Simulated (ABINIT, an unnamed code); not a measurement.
# How the form of the self-energy moves the gap of LiBH4 (F-43m), part 2 of 2

How much does the gap of LiBH4 (F-43m) depend on the approximation to the self-energy?

ABINIT 10.8.3.22 (patched build); PBEsol and many-body steps on it, plane waves. Known limits of the many-body steps: not at the basis limit; coarse k mesh.

So far. Step 5 (G0W0, Engel-Farid plasmon pole): Against G0W0 in ABINIT (4×4×4 mesh, 61 bands, screening to 141.5 eV, Godby-Needs plasmon pole), the gap moves by +0.096 eV. Step 6 (G0W0, von der Linden-Horsch plasmon pole): Against G0W0 in ABINIT (4×4×4 mesh, 61 bands, screening to 141.5 eV, Godby-Needs plasmon pole), the gap moves by +0.113 eV.

## (7) One-shot COHSEX

This step: one-shot COHSEX on PBEsol, plane waves, norm-conserving pseudopotentials.

Input file run.abi:

```
acell 3*1.0 Angstrom
rprim 
  0.000000000000 2.855319000000 2.855319000000
  2.855319000000 0.000000000000 2.855319000000
  2.855319000000 2.855319000000 -0.000000000000
ntypat 3
znucl 3 5 1
natom 6
typat 1 2 3 3 3 3
xred 
  0.000000000000 0.000000000000 0.000000000000
  0.500000000000 0.500000000000 0.500000000000
  0.376786667500 0.376786667500 0.376786667500
  0.869639997500 0.376786667500 0.376786667500
  0.376786667500 0.376786667500 0.869639997500
  0.376786667500 0.869639997500 0.376786667500
pp_dirpath "pseudos"
pseudos "Li.upf, B.upf, H.upf"
ecut 34
ngkpt 4 4 4
nshiftk 1
shiftk 0 0 0
kptopt 1
chksymbreak 0
istwfk *1
occopt 1
irdwfk 1
optdriver 4
nband 61
gwcalctyp 7
ecutsigx 34
symsigma 1
nkptgw 2
kptgw 
  0.0000000000 0.0000000000 0.0000000000
  0.5000000000 0.0000000000 0.0000000000
bdgw 
  3 9
  4 8
ecuteps 5.2
irdscr 1
indata_prefix "in"
outdata_prefix "out"
tmpdata_prefix "tmp"
```

Launch:

```sh
$ abinit run.abi > log
```

Numbers of over 12 decimals in the logs are rounded to 6 here.

Log:

```text
.Version 10.8.3.22 of ABINIT. v10.8.2 released Aug 2026.

 Symmetries : space group F-4 3 m (#216); Bravais cF (face-center cubic)
[... echo of the input left out ...]
== DATASET  1 ==================================================================
-   mpi_nproc: 1, omp_nthreads: -1 (-1 if OMP is not activated)

--- !DatasetInfo
iteration_state: {dtset: 1, }
dimensions: {natom: 6, nkpt: 8, mband: 61, nsppol: 1, nspinor: 1, nspden: 1, mpw: 2996, }
cutoff_energies: {ecut:  34.0, pawecutdg:  -1.0, }
[...]
Band     E0 <VxcDFT>   SigX SigC(E0)      Z dSigC/dE  Sig(E)    E-E0       E
[...]
7   6.420  -7.795  -3.007  -4.524   1.000   0.000  -7.531   0.264   6.684
        8   6.420  -7.795  -3.007  -4.524   1.000   0.000  -7.531   0.264   6.684

== END DATASET(S) ==============================================================
================================================================================

 -outvars: echo values of variables after computation  --------
           etotal      0.0000000000E+00
            nband          61
             nkpt           8
          spgroup         216
 [... the other variables as echoed above ...]

 Calculation completed.
```

This step gave:

- quasiparticle gap on the points computed: 9.914 eV
- starting gap on the mesh: 5.992 eV
- k of the valence top: 0, 0, 0
- k of the conduction bottom: 0.5, 0, 0
- least direct quasiparticle gap on the computed points: 10.22 eV

Against G0W0 in ABINIT (4×4×4 mesh, 61 bands, screening to 141.5 eV, Godby-Needs plasmon pole), the gap moves by +1.460 eV.

## (8) One-shot Hartree-Fock

This step: one-shot Hartree-Fock on PBEsol, plane waves, norm-conserving pseudopotentials.

Edit run.abi of step 7 so:

```diff
@@ -28,4 +28,4 @@
 optdriver 4
-nband 61
-gwcalctyp 7
+nband 9
+gwcalctyp 5
 ecutsigx 34
@@ -39,4 +39,4 @@
   4 8
-ecuteps 5.2
-irdscr 1
+ixc_sigma 40
+fftgw 31
 indata_prefix "in"
```

Launch:

```sh
$ abinit run.abi > log
```

Log:

```text
.Version 10.8.3.22 of ABINIT. v10.8.2 released Aug 2026.

 Symmetries : space group F-4 3 m (#216); Bravais cF (face-center cubic)
[... echo of the input left out ...]
== DATASET  1 ==================================================================
-   mpi_nproc: 1, omp_nthreads: -1 (-1 if OMP is not activated)

--- !DatasetInfo
iteration_state: {dtset: 1, }
dimensions: {natom: 6, nkpt: 8, mband: 9, nsppol: 1, nspinor: 1, nspden: 1, mpw: 2996, }
cutoff_energies: {ecut:  34.0, pawecutdg:  -1.0, }
[...]
Band     E0 <VxcDFT>   SigX SigC(E0)      Z dSigC/dE  Sig(E)    E-E0       E
[...]
7   6.420  -7.795  -3.007   0.000   1.000   0.000  -3.007   4.788  11.208
        8   6.420  -7.795  -3.007   0.000   1.000   0.000  -3.007   4.788  11.208

== END DATASET(S) ==============================================================
================================================================================

 -outvars: echo values of variables after computation  --------
           etotal      0.0000000000E+00
            nband           9
             nkpt           8
          spgroup         216
 [... the other variables as echoed above ...]

 Calculation completed.
```

This step gave:

| Property | Result |
| --- | --- |
| quasiparticle gap on the points computed | 14.35 eV |
| starting gap on the mesh | 5.992 eV |
| k of the valence top | 0, 0, 0 |
| k of the conduction bottom | 0.5, 0, 0 |
| least direct quasiparticle gap on the computed points | 14.74 eV |

Against G0W0 in ABINIT (4×4×4 mesh, 61 bands, screening to 141.5 eV, Godby-Needs plasmon pole), the gap moves by +5.898 eV.

## (9) Screening, 4×4×4 mesh, 61 bands, screening to 141.5 eV

This step: RPA screening on PBEsol, plane waves, norm-conserving pseudopotentials.

Edit run.abi of step 8 so:

```diff
@@ -27,16 +27,14 @@
 irdwfk 1
-optdriver 4
-nband 9
-gwcalctyp 5
-ecutsigx 34
-symsigma 1
-nkptgw 2
-kptgw 
-  0.0000000000 0.0000000000 0.0000000000
-  0.5000000000 0.0000000000 0.0000000000
-bdgw 
-  3 9
-  4 8
-ixc_sigma 40
-fftgw 31
+optdriver 3
+nband 61
+ecuteps 5.2
+inclvkb 2
+awtr 1
+symchi 1
+gwcalctyp 2
+nfreqre 16
+freqremax 40 eV
+nfreqim 8
+spmeth 1
+nomegasf 120
 indata_prefix "in"
```

Launch:

```sh
$ abinit run.abi > log
```

Log:

```text
.Version 10.8.3.22 of ABINIT. v10.8.2 released Aug 2026.

 Symmetries : space group F-4 3 m (#216); Bravais cF (face-center cubic)
[... echo of the input left out ...]
== DATASET  1 ==================================================================
-   mpi_nproc: 1, omp_nthreads: -1 (-1 if OMP is not activated)

--- !DatasetInfo
iteration_state: {dtset: 1, }
dimensions: {natom: 6, nkpt: 8, mband: 61, nsppol: 1, nspinor: 1, nspden: 1, mpw: 2996, }
cutoff_energies: {ecut:  34.0, pawecutdg:  -1.0, }
electrons: {nelect:   1.00000000E+01, charge:   0.00000000E+00, occopt:   1.00000000E+00, tsmear:   1.00000000E-02, }

 SCREENING: Calculation of the susceptibility and dielectric matrices

 Based on a program developped by R.W. Godby, V. Olevano, G. Onida, and L. Reining.
 Incorporated in ABINIT by V. Olevano, G.-M. Rignanese, and M. Torrent.
.Using double precision arithmetic ; gwpc =  8

[... cell and pseudopotentials left out ...]
--------------------------------------------------------------------------------

 ==== K-mesh for the wavefunctions ====
 Number of points in the irreducible wedge :     8
[... list of points left out ...]
 Together with 24 symmetry operations and time-reversal symmetry
 yields    64 points in the full Brillouin Zone.

 ==== Q-mesh for the screening function ====
 Number of points in the irreducible wedge :     8
[... list of points left out ...]
 Together with 24 symmetry operations and time-reversal symmetry
 yields    64 points in the full Brillouin Zone.

 setmesh: FFT mesh size selected  =    27x   27x   27
          total number of points  =        19683

 vcoul_init : cutoff-mode = AUXILIARY_FUNCTION
 q-points for optical limit:   1
     1)      0.000010    0.000020    0.000030

- screening: taking advantage of time-reversal symmetry
- Maximum band index for partially occupied states nbvw = 5
- Remaining bands to be divided among processors   nbcw = 56
- Number of bands treated by each node ~56

 Number of electrons calculated from density =   10.0000; Expected =   10.0000
 average of density, n =  0.031828
 r_s =    1.9575
 omega_plasma =   17.2092 [eV]

 calculating chi0 at frequencies [eV] :
  1    0.000000E+00    0.000000E+00
  2    2.666667E+00    0.000000E+00
  3    5.333333E+00    0.000000E+00
[...]
23    0.000000E+00    4.382880E+01
 24    0.000000E+00    6.171143E+01

--------------------------------------------------------------------------------
  q-point number  1        q = ( 0.000000, 0.000000, 0.000000) [r.l.u.]
--------------------------------------------------------------------------------
[... chi0 elements left out ...]
  [... further frequencies ...]

 No. of calculated frequencies >  15, stop printing
 For q-point:  0.000010 0.000020 0.000030
  dielectric constant =   2.9022
  dielectric constant without local fields =   3.2766

  Average fulfillment of the sum rule on Im[epsilon] for q-point    1 :     74.46  [%]
[... wings left out ...]
  q-point number  2        q = ( 0.250000, 0.000000, 0.000000) [r.l.u.]
--------------------------------------------------------------------------------
[... chi0 elements left out ...]
  [... further frequencies ...]

 No. of calculated frequencies >  15, stop printing
  Average fulfillment of the sum rule on Im[epsilon] for q-point    2 :     85.57  [%]

 [... 6 further q-points ...]
```

This step gave:

| Property | Result |
| --- | --- |
| ε∞ with local fields, on this mesh, along the program's q direction | 2.902 |
| the same without local fields | 3.277 |
| plasma frequency | 17.21 eV |
| plane waves in the screening matrix | 169 |

## (10) G0W0, contour deformation

This step: G0W0 on PBEsol, plane waves, norm-conserving pseudopotentials.

Edit run.abi of step 9 so:

```diff
@@ -27,14 +27,16 @@
 irdwfk 1
-optdriver 3
+optdriver 4
 nband 61
+gwcalctyp 2
+ecutsigx 34
+symsigma 1
+nkptgw 2
+kptgw 
+  0.0000000000 0.0000000000 0.0000000000
+  0.5000000000 0.0000000000 0.0000000000
+bdgw 
+  3 9
+  4 8
 ecuteps 5.2
-inclvkb 2
-awtr 1
-symchi 1
-gwcalctyp 2
-nfreqre 16
-freqremax 40 eV
-nfreqim 8
-spmeth 1
-nomegasf 120
+irdscr 1
 indata_prefix "in"
```

Launch:

```sh
$ abinit run.abi > log
```

Log:

```text
.Version 10.8.3.22 of ABINIT. v10.8.2 released Aug 2026.

 Symmetries : space group F-4 3 m (#216); Bravais cF (face-center cubic)
[... echo of the input left out ...]
== DATASET  1 ==================================================================
-   mpi_nproc: 1, omp_nthreads: -1 (-1 if OMP is not activated)

--- !DatasetInfo
iteration_state: {dtset: 1, }
dimensions: {natom: 6, nkpt: 8, mband: 61, nsppol: 1, nspinor: 1, nspden: 1, mpw: 2996, }
cutoff_energies: {ecut:  34.0, pawecutdg:  -1.0, }
[...]
Band     E0 <VxcDFT>   SigX SigC(E0)      Z dSigC/dE  Sig(E)    E-E0       E
[...]
8   6.420  -7.795  -3.007  -3.384   0.835  -0.198  -6.622   1.172   7.593
        8   0.000   0.000   0.000  -0.003   0.000   0.000  -0.003  -0.003  -0.003

== END DATASET(S) ==============================================================
================================================================================

 -outvars: echo values of variables after computation  --------
           etotal      0.0000000000E+00
            nband          61
             nkpt           8
          spgroup         216
 [... the other variables as echoed above ...]

 Calculation completed.
```

Numbers from this step:

* G0W0 gap on the points computed: 8.466 eV
* starting gap on the mesh: 5.992 eV
* k of the valence top: 0, 0, 0
* k of the conduction bottom: 0.5, 0, 0
* least direct G0W0 gap on the computed points: 8.797 eV

Against G0W0 in ABINIT (4×4×4 mesh, 61 bands, screening to 141.5 eV, Godby-Needs plasmon pole), the gap moves by +0.012 eV.

## (11) The runs together

| run | mesh | bands | screening cutoff (eV) | DFT gap (eV) | gap on the mesh (eV) | direct (eV) | ε∞ used |
| --- | --- | --- | --- | --- | --- | --- | --- |
| G0W0, Godby-Needs plasmon pole | 4×4×4 | 61 | 141.5 | 5.992 | 8.454 | 8.789 | 2.90 |
| G0W0, Engel-Farid plasmon pole | 4×4×4 | 61 | 141.5 | 5.992 | 8.550 | 8.887 | 2.90 |
| G0W0, von der Linden-Horsch plasmon pole | 4×4×4 | 61 | 141.5 | 5.992 | 8.567 | 8.917 | 2.90 |
| one-shot COHSEX | 4×4×4 | 61 | 141.5 | 5.992 | 9.914 | 10.223 | 2.90 |
| one-shot Hartree-Fock | 4×4×4 | - | - | 5.992 | 14.352 | 14.739 | - |
| G0W0, contour deformation | 4×4×4 | 61 | 141.5 | 5.992 | 8.466 | 8.797 | 2.90 |

## (12) What came out

| Item | Value |
| --- | --- |
| G0W0, Godby-Needs plasmon pole | 8.454 eV |
| G0W0, Engel-Farid plasmon pole | 8.550 eV |
| G0W0, von der Linden-Horsch plasmon pole | 8.567 eV |
| one-shot COHSEX | 9.914 eV |
| one-shot Hartree-Fock | 14.352 eV |
| G0W0, contour deformation | 8.466 eV |
| known limits | not at the basis limit; coarse k mesh |

G0W0, Engel-Farid plasmon pole: +0.096 eV against G0W0, Godby-Needs plasmon pole. G0W0, von der Linden-Horsch plasmon pole: +0.113 eV against G0W0, Godby-Needs plasmon pole. One-shot COHSEX: +1.460 eV against G0W0, Godby-Needs plasmon pole. One-shot Hartree-Fock: +5.898 eV against G0W0, Godby-Needs plasmon pole. G0W0, contour deformation: +0.012 eV against G0W0, Godby-Needs plasmon pole. Bare exchange alone opens the gap to 14.35 eV; against G0W0, correlation takes back 5.90 eV. Static COHSEX lies above G0W0: it lacks the factor Z and overstates the Coulomb hole of the filled states. Bands and cutoff are finite, so the gap is not at the basis limit. The miss can reach some tenths of an eV and take either sign; the mesh is an error of its own. In the G0W0 runs levels were corrected at 2 k points alone, so a gap called «on the mesh» is the least over those, and an edge elsewhere would be missed. The 4×4×4 mesh is coarse for this cell, which bears on the long-range parts of exchange and screening.

[Paths, hosts, dates, memory and timing lines, banners, echoed tables and standing remarks are left out of the program output.]

[Logs are printed without paths, hosts, clocks, repeated set-up lines and the standing remarks that a program may print on its own settings, such as how far it seeks lower states.]

[Runs of the session that timed out or met a known fault of the program may be left out.]

[Hosts, paths, dates, database ids (printed as entryN), source tags and the programs' standing remarks are cut or masked in the printed files.]

[G0W0 gaps are taken among the corrected bands and points alone; a level outside them can change the order at an edge.]

[Where the unnamed code stands beside ABINIT at settings called matched, ABINIT's density can come from a denser mesh and the files from another edition; pairs whose starting gaps differed by over 0.03 eV were left out, so agreement reads better than it is.]
